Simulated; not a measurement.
## Collinear magnetic orders of hypothetical Cs2VS2

Wanted: the moments of hypothetical Cs2VS2 and the energy of each order that was tried.

Calculated with an electronic-structure code; LDA with U = 3.2 eV on V d; plane-wave spin-polarised DFT, collinear, default PAW files, relaxation of atoms and cell.

### 1. The starting structure

It takes space group I4/mmm (No. 139, tetragonal). The conventional cell has a = 4.511 Å, b = 4.511 Å, c = 13.913 Å, α = 90.00°, β = 90.00°, γ = 90.00°. Nearest to Cs lie 5 S at 3.13 to 3.21 Å. V has 2 S at 1.73 Å nearest. S has 1 V at 1.73 Å and 5 Cs at 3.13 to 3.21 Å nearest. invented: Cs2NiO2 (I4/mmm) with V for Ni, S for O. Farther neighbours and most contacts between anions are not listed.

### 2. A first, coarse relaxation

Cell and atoms are relaxed together, until forces and stress fall under their thresholds.

Input file input.yaml:

```yaml
crystal:
  lattice:
    - [-2.255617, 2.255617, 6.956368]
    - [2.255617, -2.255617, 6.956368]
    - [2.255617, 2.255617, -6.956368]
  atoms:
    - { symbol: Cs, position: [0.34920921, 0.34920921, 0.0] }
    - { symbol: Cs, position: [0.65079079, 0.65079079, 0.0] }
    - { symbol: V, position: [0.0, 0.0, 0.0], spin: 2.0 }
    - { symbol: S, position: [0.12434534, 0.12434534, 0.0] }
    - { symbol: S, position: [0.87565466, 0.87565466, 0.0] }
magnetization:
  spin_polarized: true
kpoints:
  mp_grid: { grid: [6, 6, 6] }
hamiltonian:
  xc: lda
  hubbard:
    sites: [{ species: V, l: d, u_eff: 3.2 }]
    projectors: ortho-atomic
scf:
  occupations: { method: fermi_dirac, width: 0.05 }
  lower_state_search: "off"
relax:
  adjacent_minimum: "off"
  f_tol: 0.05
  max_steps: 40
  cell: { stress_tol: 0.5 }
```

On the command line:

```console
dft run input.yaml --threads 4 --pin off --max-ram 8192MiB --backend cpu --events-out ev --progress --plain --runs-dir out
```

Numbers of over 12 decimals in the logs are rounded to 6 here.

Output:

```text
basis.fft_grid_basis auto: the FFT boxes are laid along the combinations [[1, 0, 1], [0, 1, 1], [0, 0, 1]] of the cell's own vectors, 4.511, 4.511 and 7.653 Å long. The dense box has 32×32×54 points. Along the cell's own vectors, as sized, it would have 54×54×54, 2.85 times as many. Of the 16 symmetry operations that the crystal satisfies within crystal.symmetry.tolerance (time reversal apart; of a slab, those that k [...]
Engine: dft, aarch64-unknown-linux-gnu
Pseudopotentials: kind: paw
Pseudopotential: Cs, paw, valence charge 9, recommended cutoff 420 eV (normal), Cs.paw
Pseudopotential: V, paw, valence charge 13, recommended cutoff 420 eV (normal), V.paw
Pseudopotential: S, paw, valence charge 6, recommended cutoff 420 eV (normal), S.paw
Functional definition: SPW92
  exchange = slater_x
  correlation = pw_c
Crystal: 5 atoms, lattice volume = 141.571 Å³
Basis set: ecut = 420 eV, 2799 PW (Γ), FFT grids on a1+a3, a2+a3, a3
Bands: 28, of which v1, the nominal top of the filled ones, is band 22 counted from 1 (21 counted from 0)
Symmetry: 16 space group operations
Space group: I4/mmm (ITA 139), of the structure as read, at distance tolerance 5.2e-5 Å
Magnetic group: BNS 139.531 (UNI 1191), of the structure as read, at distance tolerance 5.2e-5 Å
k-points: 30 of 216
Non-local potential: Cs, projectors of the file, l = 0: 3, l = 1: 2, l = 2: 2, l = 3: 2
Non-local potential: V, projectors of the file, l = 0: 3, l = 1: 2, l = 2: 3, l = 3: 1
Non-local potential: S, projectors of the file, l = 0: 2, l = 1: 2, l = 2: 2
PAW form: soft (Blöchl's): semilocal exchange-correlation on the pseudo side does not see the compensation charge
PAW frozen core: Cs, regenerated for the run's functional, and the local potential with it (the file was generated under x = pbe(κ = 0.804, μ = 0.219515), c = pbe(β = 0.066725))
PAW frozen core: V, regenerated for the run's functional, and the local potential with it (the file was generated under x = pbe(κ = 0.804, μ = 0.219515), c = pbe(β = 0.066725))
PAW frozen core: S, regenerated for the run's functional, and the local potential with it (the file was generated under x = pbe(κ = 0.804, μ = 0.219515), c = pbe(β = 0.066725))
PAW one-centre angular grid: Cs, 194 points (default); XC on 64 Gauss nodes
PAW one-centre angular grid: V, 590 points (default); XC on 64 Gauss nodes
PAW one-centre angular grid: S, 110 points (default); XC on 64 Gauss nodes
Initial density: superposition of atomic densities (chi_scale 0.1, normalization cell, long waves kept (reshape's long-wave potential 0.02 eV rms))
Starting moments: Σ|m| = 2 μB on 1 of 5 sites
Initial wavefunctions: pseudopotential atomic-orbital guess
Functional: x = slater, c = lda
SCF iter   1: F=—  HF=-15603.044736 eV  |F-HF|=—  |Δ(HF+E_count)|=         —  Δρ=2.84e-2 (↑2.65e-2 ↓2.84e-2)  dr2=4.35e0  dr2_m=2.49e-1  M=2.400 μB ∫|m|=2.823 μB  β_m=1.00  ethr=3.10e-3  ⟨swp⟩=7.5  Hψ=7906  notcnv=0
preconditioner: auto → Kerker (q_TF=auto, 2.237 Å⁻¹)  [metal: Δε(μ)=0.039 eV  Ē_g=9.003 eV  σ=0.050 eV  W_gap=0.19  n_scr=32 (ndim 8)  ℏωp=17.4 eV  f_vac=0.000  D(μ)=3.89/eV (n_scr^D=32)]
spin=Collinear: Kerker preconditioning applied to the charge; magnetization (m = ρ↑ − ρ↓) channel mixes plain (no charge-response kernel on spin).
SCF iter   2: F=—  HF=-15603.098679 eV  |F-HF|=—  |Δ(HF+E_count)|=   5.39e-2  Δρ=1.64e-2 (↑1.64e-2 ↓1.45e-2)  dr2=1.74e0  dr2_m=1.51e-2  M=2.707 μB ∫|m|=3.148 μB  β_m=1.00  ethr=3.10e-3  ⟨swp⟩=2.7  Hψ=3067  notcnv=0  defer=53
SCF iter   3: F=—  HF=-15602.886612 eV  |F-HF|=—  |Δ(HF+E_count)|=   2.12e-1  Δρ=9.08e-3 (↑9.08e-3 ↓4.40e-3)  dr2=2.49e-1  dr2_m=1.33e-2  M=2.689 μB ∫|m|=3.110 μB  β_m=0.30  ethr=3.10e-3  ⟨swp⟩=2.7  Hψ=2738  notcnv=0  defer=53
[...]
relax step   4: F+E_penalty+E_count = -15610.40200208 eV  Δ(F+E_penalty+E_count) = -2.825e-1 eV  max|allowed force component| = 3.713e-1 eV/Å  Δτ_max = 0.0551 Å  P = +1.073 GPa  Ω = 184.085 Å³  energy of the carried Pulay correction = -3.884e-3 eV  (7 SCF iters, dr2 threshold 5.00e-7 eV, accepted)
[...]
relax step   6: F+E_penalty+E_count = -15610.43001486 eV  Δ(F+E_penalty+E_count) = -2.421e-3 eV  max|allowed force component| = 5.243e-3 eV/Å  Δτ_max = 0.0180 Å  P = -0.037 GPa  Ω = 190.370 Å³  energy of the carried Pulay correction = -4.375e-3 eV  (6 SCF iters, dr2 threshold 5.00e-7 eV, accepted)
[...]
relax step   8: F+E_penalty+E_count = -15610.47952266 eV  Δ(F+E_penalty+E_count) = -7.621e-3 eV  max|allowed force component| = 3.493e-2 eV/Å  Δτ_max = 0.0402 Å  P = +0.060 GPa  Ω = 193.459 Å³  energy of the carried Pulay correction = -1.707e-4 eV  (7 SCF iters, dr2 threshold 5.00e-7 eV, accepted)
[...]
relax step   9: F+E_penalty+E_count = -15610.47970252 eV  Δ(F+E_penalty+E_count) = -1.799e-4 eV  max|allowed force component| = 3.495e-2 eV/Å  Δτ_max = 0.0000 Å  P = +0.060 GPa  Ω = 193.459 Å³  stress off target by 2.62e-1 GPa  SCF on the basis re-selected at this cell (its energy is not comparable with the rows above)  (4 SCF iters)
basis re-selected at this cell: Δ(F+E_penalty+E_count) = -1.799e-4 eV, ΔP = -0.000 GPa vs the last step (what re-selecting the basis moved, of the pressure what is left beyond the Pulay correction that the steps carried, after the strain that the cell walked since its last selection, with what the two solves' SCF thresholds leave and, on support functions, any second-order correction that the steps lacked; it is no m [...]
SCF converged after 4 iterations
Magnetization: 3.0000 μB (23.0000 up, 20.0000 down)
Absolute magnetization: 3.7599 μB (∫|ρ↑−ρ↓|, with the PAW one-centre terms)
Spin contamination: 0.0894 ħ² per cell (⟨S²⟩ above its minimum at these occupations)
Per-site moments (μB) at R_I (Å): [(0.00190437, 1.406905), (0.00190437, 1.406905), (2.188885, 0.913409), (-0.101525, 0.913409), (-0.101525, 0.913409)]
Free energy (F): -15610.479703 eV
Harris-Foulkes:  -15610.479703 eV  (|F-HF|=1.42e-9)
Internal energy: -15610.479702 eV  (E = F + TS)
E sigma→0 (E₀):  -15610.479702 eV
Entropy (-TS):   -0.000000 eV (-0.000 meV/atom)
Fermi energy:    4.120693 eV
--- Per-component energies (eV) ---
  E_band       = -430.398047
  E_kinetic    = 833.593303
  E_local      = -2807.203435  (includes V_loc(G=0)·N_el)
  E_nonlocal   = 88.596965
  E_hartree    = 1153.994140
  E_xc         = -665.219539
  E_vxc        = -590.701477  (∫ρ·V_xc dr)
  E_hubbard    = 1.380734  (on-site DFT+U / exact-exchange correction)
  E_vhub       = -3.099852  (the Hubbard potential's part of the band-sum identity)
  E_paw        = -12007.882396  (= ΣΔE_a)
  E_vpaw       = -259.570761  (= ΣTr[D̂ρ^β])
  E_aug_tail   = 0.000255  (compensation charges beyond the density's cutoff)
  E_ewald      = -2208.933387
  E_core_change = 1.193657  (= ΣΔE_core)
  E_smearing   = -0.000000  (= −TS)
  E_closure    = -0.000000  (closes the sum)
  Σ components = -15610.479703   (vs F -15610.479703, Δ=0.00e0)
--- Forces (eV/Å), atoms counted from 1 ---
  atom   1  Cs    -0.00000000    -0.00000000     0.01304829
  atom   2  Cs     0.00000000    -0.00000000    -0.01304829
  atom   3  V     -0.00000000     0.00000000     0.00000000
  atom   4  S      0.00000000     0.00000000     0.03494696
  atom   5  S      0.00000000     0.00000000    -0.03494696
  max |Σ_I F_I| component: 6.94e-18 eV/Å
--- Stress (GPa, compression-positive) ---
       -0.041329      -0.000000       0.000000
       -0.000000      -0.041329      -0.000000
       -0.000000       0.000000       0.261660
  P = ⅓ Tr σ = 0.0597 GPa (0.597 kbar)
Occupation matrices written to <dir>
--- Relaxed structure (7 steps of the walk, 7 accepted, 2 SCFs on fresh bases) ---
  F+E_penalty+E_count = -15610.47970252 eV   max|allowed force component| = 3.495e-2 eV/Å   (the final SCF, on the basis selected at the relaxed cell)
  cell:  # Å, volume = 193.4586 Å³
    - [-2.432948, 2.432948, 8.170757]
    - [2.432948, -2.432948, 8.170757]
    - [2.432948, 2.432948, -8.170757]
  atoms:
    - { symbol: Cs, position: [0.344216, 0.344216, 0] }
    - { symbol: Cs, position: [0.655784, 0.655784, 0] }
    - { symbol: V, position: [-1.0722996464103502e-18, -1.0722996464103502e-18, 0] }
    - { symbol: S, position: [0.135503, 0.135503, 0] }
    - { symbol: S, position: [0.864497, 0.864497, 0] }
```

Run time: 29 s. Hardware: 4 threads of Arm Neoverse V2, shared host; peak memory 0.77 GiB.

The steps of the relaxation:

| step | energy less that of the first step (eV) | largest force component (eV/Å) | pressure (GPa) | volume (Å³) |
| --- | --- | --- | --- | --- |
| 1 | 0.0000 | 17.7270 | 30.16 | 141.57 |
| 2 | -5.9582 | 3.8225 | 11.91 | 151.33 |
| 3 | -6.9831 | 1.6989 | 4.58 | 169.60 |
| 4 | -7.2656 | 0.3713 | 1.07 | 184.09 |
| 5 | -7.2912 | 0.0544 | 0.15 | 189.30 |
| 6 | -7.2936 | 0.0052 | -0.04 | 190.37 |
| 7* | -7.3355 | 0.0086 | 0.32 | 190.37 |
| 8 | -7.3431 | 0.0349 | 0.06 | 193.46 |
| 9* | -7.3433 | 0.0349 | 0.06 | 193.46 |

Relaxation steps marked * repeat the geometry before them on a plane-wave basis chosen anew for their cell, so energy and pressure can jump there.

The run keeps the 16 symmetry operations that it works with, so distortions that break them were not tested.

| cell as run | before | after | change |
| --- | --- | --- | --- |
| a (Å) | 7.653 | 8.866 | +15.8 % |
| b (Å) | 7.653 | 8.866 | +15.8 % |
| c (Å) | 7.653 | 8.866 | +15.8 % |
| α (°) | 145.72 | 148.14 | +1.7 % |
| β (°) | 145.72 | 148.14 | +1.7 % |
| γ (°) | 49.27 | 45.67 | -7.3 % |
| volume (Å³/atom) | 28.31 | 38.69 | +36.7 % |

The atoms that moved most (Å, as changes of fractional coordinates times the final cell):

| atom | dx | dy | dz | length |
| --- | --- | --- | --- | --- |
| S4 | 0.000 | 0.000 | 0.182 | 0.182 |
| S5 | 0.000 | 0.000 | -0.182 | 0.182 |
| Cs2 | 0.000 | 0.000 | 0.082 | 0.082 |
| Cs1 | 0.000 | 0.000 | -0.082 | 0.082 |

The relaxation ends with a largest force component of 0.035 eV/Å and a pressure of 0.06 GPa.

### 3. Relaxing the structure

This relaxation starts from the cell in which the run before ended, with a plane-wave basis chosen for that cell.

input.yaml, the sections that differ from step 2:

```yaml
crystal:
  lattice:
    - [-2.43294824, 2.43294824, 8.17075734]
    - [2.43294824, -2.43294824, 8.17075734]
    - [2.43294824, 2.43294824, -8.17075734]
  atoms:
    - { symbol: Cs, position: [0.34421562, 0.34421562, 0.0] }
    - { symbol: Cs, position: [0.65578438, 0.65578438, 0.0] }
    - { symbol: V, position: [0.0, 0.0, 0.0], spin: 2.0 }
    - { symbol: S, position: [0.13550304, 0.13550304, 0.0] }
    - { symbol: S, position: [0.86449696, 0.86449696, 0.0] }
kpoints:
  mp_grid: { grid: [8, 8, 8] }
relax:
  adjacent_minimum: "off"
  f_tol: 0.01
  max_steps: 60
  cell: {}
# magnetization, hamiltonian, scf: as in step 2
```

Output:

```text
[...]
Crystal: 5 atoms, lattice volume = 193.459 Å³
Basis set: ecut = 420 eV, 3783 PW (Γ), FFT grids on a1+a3, a2+a3, a3
Bands: 28, of which v1, the nominal top of the filled ones, is band 22 counted from 1 (21 counted from 0)
Symmetry: 16 space group operations
[...]
k-points: 59 of 512
[...]
Starting moments: Σ|m| = 2 μB on 1 of 5 sites
[...]
SCF iter   1: F=—  HF=-15609.434396 eV  |F-HF|=—  |Δ(HF+E_count)|=         —  Δρ=2.33e-2 (↑2.33e-2 ↓1.66e-2)  dr2=1.35e0  dr2_m=4.52e-1  M=2.896 μB ∫|m|=3.509 μB  β_m=1.00  ethr=3.10e-3  ⟨swp⟩=7.5  Hψ=15435  notcnv=0
[...]
SCF iter  15: F=-15610.479732 eV  HF=-15610.479732 eV  |F-HF|=8.52e-9  |Δ(HF+E_count)|=   2.47e-7  Δρ=2.71e-6 (↑2.71e-6 ↓1.54e-6)  dr2=3.98e-8  dr2_m=4.59e-9  M=3.000 μB ∫|m|=3.760 μB  ethr=2.33e-10  ⟨swp⟩=3.0  Hψ=12501  notcnv=0
SCF 1 converged in 15 iterations: F = -15610.479732 eV  dr2 = 3.98e-8
[...]
relax step   1: F+E_penalty+E_count = -15610.47973233 eV  Δ(F+E_penalty+E_count) = +0.000e0 eV  max|allowed force component| = 3.501e-2 eV/Å  Δτ_max = 0.0000 Å  P = +0.060 GPa  Ω = 193.459 Å³  (15 SCF iters, dr2 threshold 1.00e-7 eV, accepted)
[...]
relax step   2: F+E_penalty+E_count = -15610.48008409 eV  Δ(F+E_penalty+E_count) = -3.518e-4 eV  max|allowed force component| = 2.847e-3 eV/Å  Δτ_max = 0.0026 Å  P = +0.011 GPa  Ω = 193.547 Å³  energy of the carried Pulay correction = -4.278e-6 eV  (5 SCF iters, dr2 threshold 1.71e-7 eV, accepted)
[...]
relax step   4: F+E_penalty+E_count = -15610.48021353 eV  Δ(F+E_penalty+E_count) = -6.390e-6 eV  max|allowed force component| = 5.484e-3 eV/Å  Δτ_max = 0.0000 Å  P = -0.005 GPa  Ω = 193.582 Å³  stress off target by 8.54e-3 GPa  SCF on the basis re-selected at this cell (its energy is not comparable with the rows above)  (6 SCF iters)
[...]
SCF converged after 6 iterations
Magnetization: 3.0000 μB (23.0000 up, 20.0000 down)
Absolute magnetization: 3.7623 μB (∫|ρ↑−ρ↓|, with the PAW one-centre terms)
[...]
Per-site moments (μB) at R_I (Å): [(0.00183597, 1.413388), (0.00183597, 1.413388), (2.193904, 0.914843), (-0.102115, 0.914843), (-0.102115, 0.914843)]
Free energy (F): -15610.480214 eV
[...]
Internal energy: -15610.480213 eV  (E = F + TS)
E sigma→0 (E₀):  -15610.480213 eV
Entropy (-TS):   -0.000000 eV (-0.000 meV/atom)
Fermi energy:    4.116211 eV
[...]
--- Forces (eV/Å), atoms counted from 1 ---
  atom   1  Cs     0.00000000     0.00000000    -0.00305136
  atom   2  Cs     0.00000000     0.00000000     0.00305136
  atom   3  V      0.00000000     0.00000000     0.00000000
  atom   4  S      0.00000000     0.00000000    -0.00548433
  atom   5  S      0.00000000     0.00000000     0.00548433
  max |Σ_I F_I| component: 1.73e-18 eV/Å
--- Stress (GPa, compression-positive) ---
       -0.008536      -0.000000      -0.000000
       -0.000000      -0.008536       0.000000
        0.000000       0.000000       0.003315
  P = ⅓ Tr σ = -0.0046 GPa (-0.046 kbar)
Occupation matrices written to <dir>
--- Relaxed structure (3 steps of the walk, 3 accepted, 1 SCFs on fresh bases) ---
[...]
cell:  # Å, volume = 193.5818 Å³
    - [-2.430018, 2.430018, 8.195692]
    - [2.430018, -2.430018, 8.195692]
    - [2.430018, 2.430018, -8.195692]
  atoms:
    - { symbol: Cs, position: [0.344339, 0.344339, 0] }
    - { symbol: Cs, position: [0.655661, 0.655661, 0] }
    - { symbol: V, position: [0, 0, 0] }
    - { symbol: S, position: [0.135303, 0.135303, 0] }
    - { symbol: S, position: [0.864697, 0.864697, 0] }
```

The job ended after 30 s (4 threads; peak memory 1 GiB; 1.9 min of CPU time).

Step by step:

| step | energy less that of the first step (eV) | largest force component (eV/Å) | pressure (GPa) | volume (Å³) |
| --- | --- | --- | --- | --- |
| 1 | 0.0000 | 0.0350 | 0.06 | 193.46 |
| 2 | -0.0004 | 0.0028 | 0.01 | 193.55 |
| 3 | -0.0005 | 0.0055 | 0.00 | 193.58 |
| 4* | -0.0005 | 0.0055 | 0.00 | 193.58 |

Relaxation steps marked * repeat the geometry before them on a plane-wave basis chosen anew for their cell, so energy and pressure can jump there.

The run keeps the 16 symmetry operations that it works with, so distortions that break them were not tested.

```
conventional cell, symmetrised  before   after  change
                         a (Å)   4.866   4.860  -0.1 %
                         b (Å)   4.866   4.860  -0.1 %
                         c (Å)  16.342  16.391  +0.3 %
              volume (Å³/atom)   38.69   38.72  +0.1 %
```

Final coordinates:

```cif
data_structure
_symmetry_space_group_name_H-M 'P 1'
_symmetry_Int_Tables_number 1
_cell_length_a 8.8870
_cell_length_b 8.8870
_cell_length_c 8.8870
_cell_angle_alpha 148.263
_cell_angle_beta 148.263
_cell_angle_gamma 45.498
_cell_volume 193.58
loop_
_atom_site_label
_atom_site_type_symbol
_atom_site_fract_x
_atom_site_fract_y
_atom_site_fract_z
_atom_site_occupancy
Cs1 Cs 0.34434 0.34434 0.00000 1
Cs2 Cs 0.65566 0.65566 0.00000 1
V3 V 0.00000 0.00000 0.00000 1
S4 S 0.13530 0.13530 0.00000 1
S5 S 0.86470 0.86470 0.00000 1
```

The cell grew by 0.1 % in volume.

### 4. Run 1 (ferro +)

The first start has every moment pointing the same way.

input.yaml, the sections that differ from step 3:

```yaml
crystal:
  lattice:
    - [-2.43001796, 2.43001796, 8.19569246]
    - [2.43001796, -2.43001796, 8.19569246]
    - [2.43001796, 2.43001796, -8.19569246]
  atoms:
    - { symbol: Cs, position: [0.34433921, 0.34433921, 0.0] }
    - { symbol: Cs, position: [0.65566079, 0.65566079, 0.0] }
    - { symbol: V, position: [0.0, 0.0, 0.0], spin: 2.0 }
    - { symbol: S, position: [0.13530284, 0.13530284, 0.0] }
    - { symbol: S, position: [0.86469716, 0.86469716, 0.0] }
scf:
  occupations: { method: fermi_dirac, width: 0.05 }
checkpoint:
  write: ground.run
  compress: false
  write_wavefunctions: false
  write_every: 100000
# magnetization, kpoints, hamiltonian: as in step 3
# relax: removed
```

Output:

```text
[...]
Crystal: 5 atoms, lattice volume = 193.582 Å³
Basis set: ecut = 420 eV, 3783 PW (Γ), FFT grids on a1+a3, a2+a3, a3
Bands: 28, of which v1, the nominal top of the filled ones, is band 22 counted from 1 (21 counted from 0)
Symmetry: 16 space group operations
[...]
k-points: 59 of 512
[...]
Starting moments: Σ|m| = 2 μB on 1 of 5 sites
[...]
SCF iter   1: F=—  HF=-15609.435158 eV  |F-HF|=—  |Δ(HF+E_count)|=         —  Δρ=2.32e-2 (↑2.32e-2 ↓1.67e-2)  dr2=1.37e0  dr2_m=4.52e-1  M=2.896 μB ∫|m|=3.507 μB  β_m=1.00  ethr=3.10e-3  ⟨swp⟩=7.5  Hψ=15427  notcnv=0
[...]
SCF iter  15: F=-15610.480214 eV  HF=-15610.480214 eV  |F-HF|=7.25e-9  |Δ(HF+E_count)|=   2.30e-7  Δρ=2.50e-6 (↑2.50e-6 ↓1.48e-6)  dr2=3.87e-8  dr2_m=3.71e-9  M=3.000 μB ∫|m|=3.763 μB  ethr=2.33e-10  ⟨swp⟩=1.1  Hψ=9219  notcnv=0
SCF 1 converged in 15 iterations: F = -15610.480214 eV  dr2 = 3.87e-8
[...]
Symmetry: 4 space group operations
k-points: 150 of 512
[...]
SCF iter   4: F=—  HF=-15610.480214 eV  |F-HF|=—  |Δ(HF+E_count)|=   1.18e-4  Δρ=3.69e-6 (↑3.69e-6 ↓1.04e-6)  dr2=7.72e-8  dr2_m=3.35e-9  M=3.000 μB ∫|m|=3.763 μB  ethr=2.33e-10  ⟨swp⟩=1.5  Hψ=18409  notcnv=0
an SCF along what the orbitals of the run's state read of its open shells (or to have them read: on a GPU, or by another smearing), with 12 of the crystal's symmetry operations given up (150 k-points in place of 59), reached no lower state that the run goes on to. This is no proof of a minimum
SCF converged after 15 iterations
Magnetization: 3.0000 μB (23.0000 up, 20.0000 down)
Absolute magnetization: 3.7623 μB (∫|ρ↑−ρ↓|, with the PAW one-centre terms)
[...]
Per-site moments (μB) at R_I (Å): [(0.0018367, 1.413388), (0.0018367, 1.413388), (2.193910, 0.914843), (-0.102118, 0.914843), (-0.102118, 0.914843)]
Free energy (F): -15610.480214 eV
[...]
Internal energy: -15610.480213 eV  (E = F + TS)
E sigma→0 (E₀):  -15610.480213 eV
Entropy (-TS):   -0.000000 eV (-0.000 meV/atom)
Fermi energy:    4.116186 eV
[...]
Occupation matrices written to <dir>
```

Wall time 76 s (4 threads); peak memory 3.3 GiB; 4.9 min of CPU time.

Reading the cycles: dr2 is the Hartree energy of the density residual (eV), the measure of convergence; HF is the Harris–Foulkes estimate of the energy, which meets the free energy F at convergence.

Site moment by atom:

```
atom  site moment (μB)
 Cs1              0.00
 Cs2              0.00
  V3              2.19
  S4             -0.10
  S5             -0.10
```

The run ends ferromagnetic, with moments up to 2.19 μB.

(Part 1 of 2 ends here.)

[Logs and program files are shortened in this print: banners, set-up blocks, solver, clock and traceback lines can be left out without a mark of their own.]

[Logs are printed without paths, hosts, clocks, repeated set-up lines and the standing remarks that a program may print on its own settings, such as how far it seeks lower states.]

[Hosts, paths, dates, database ids (printed as entryN), source tags and the programs' standing remarks are cut or masked in the printed files.]

[Where a cell is said to come from a database of computed structures, the database is the Materials Project.]
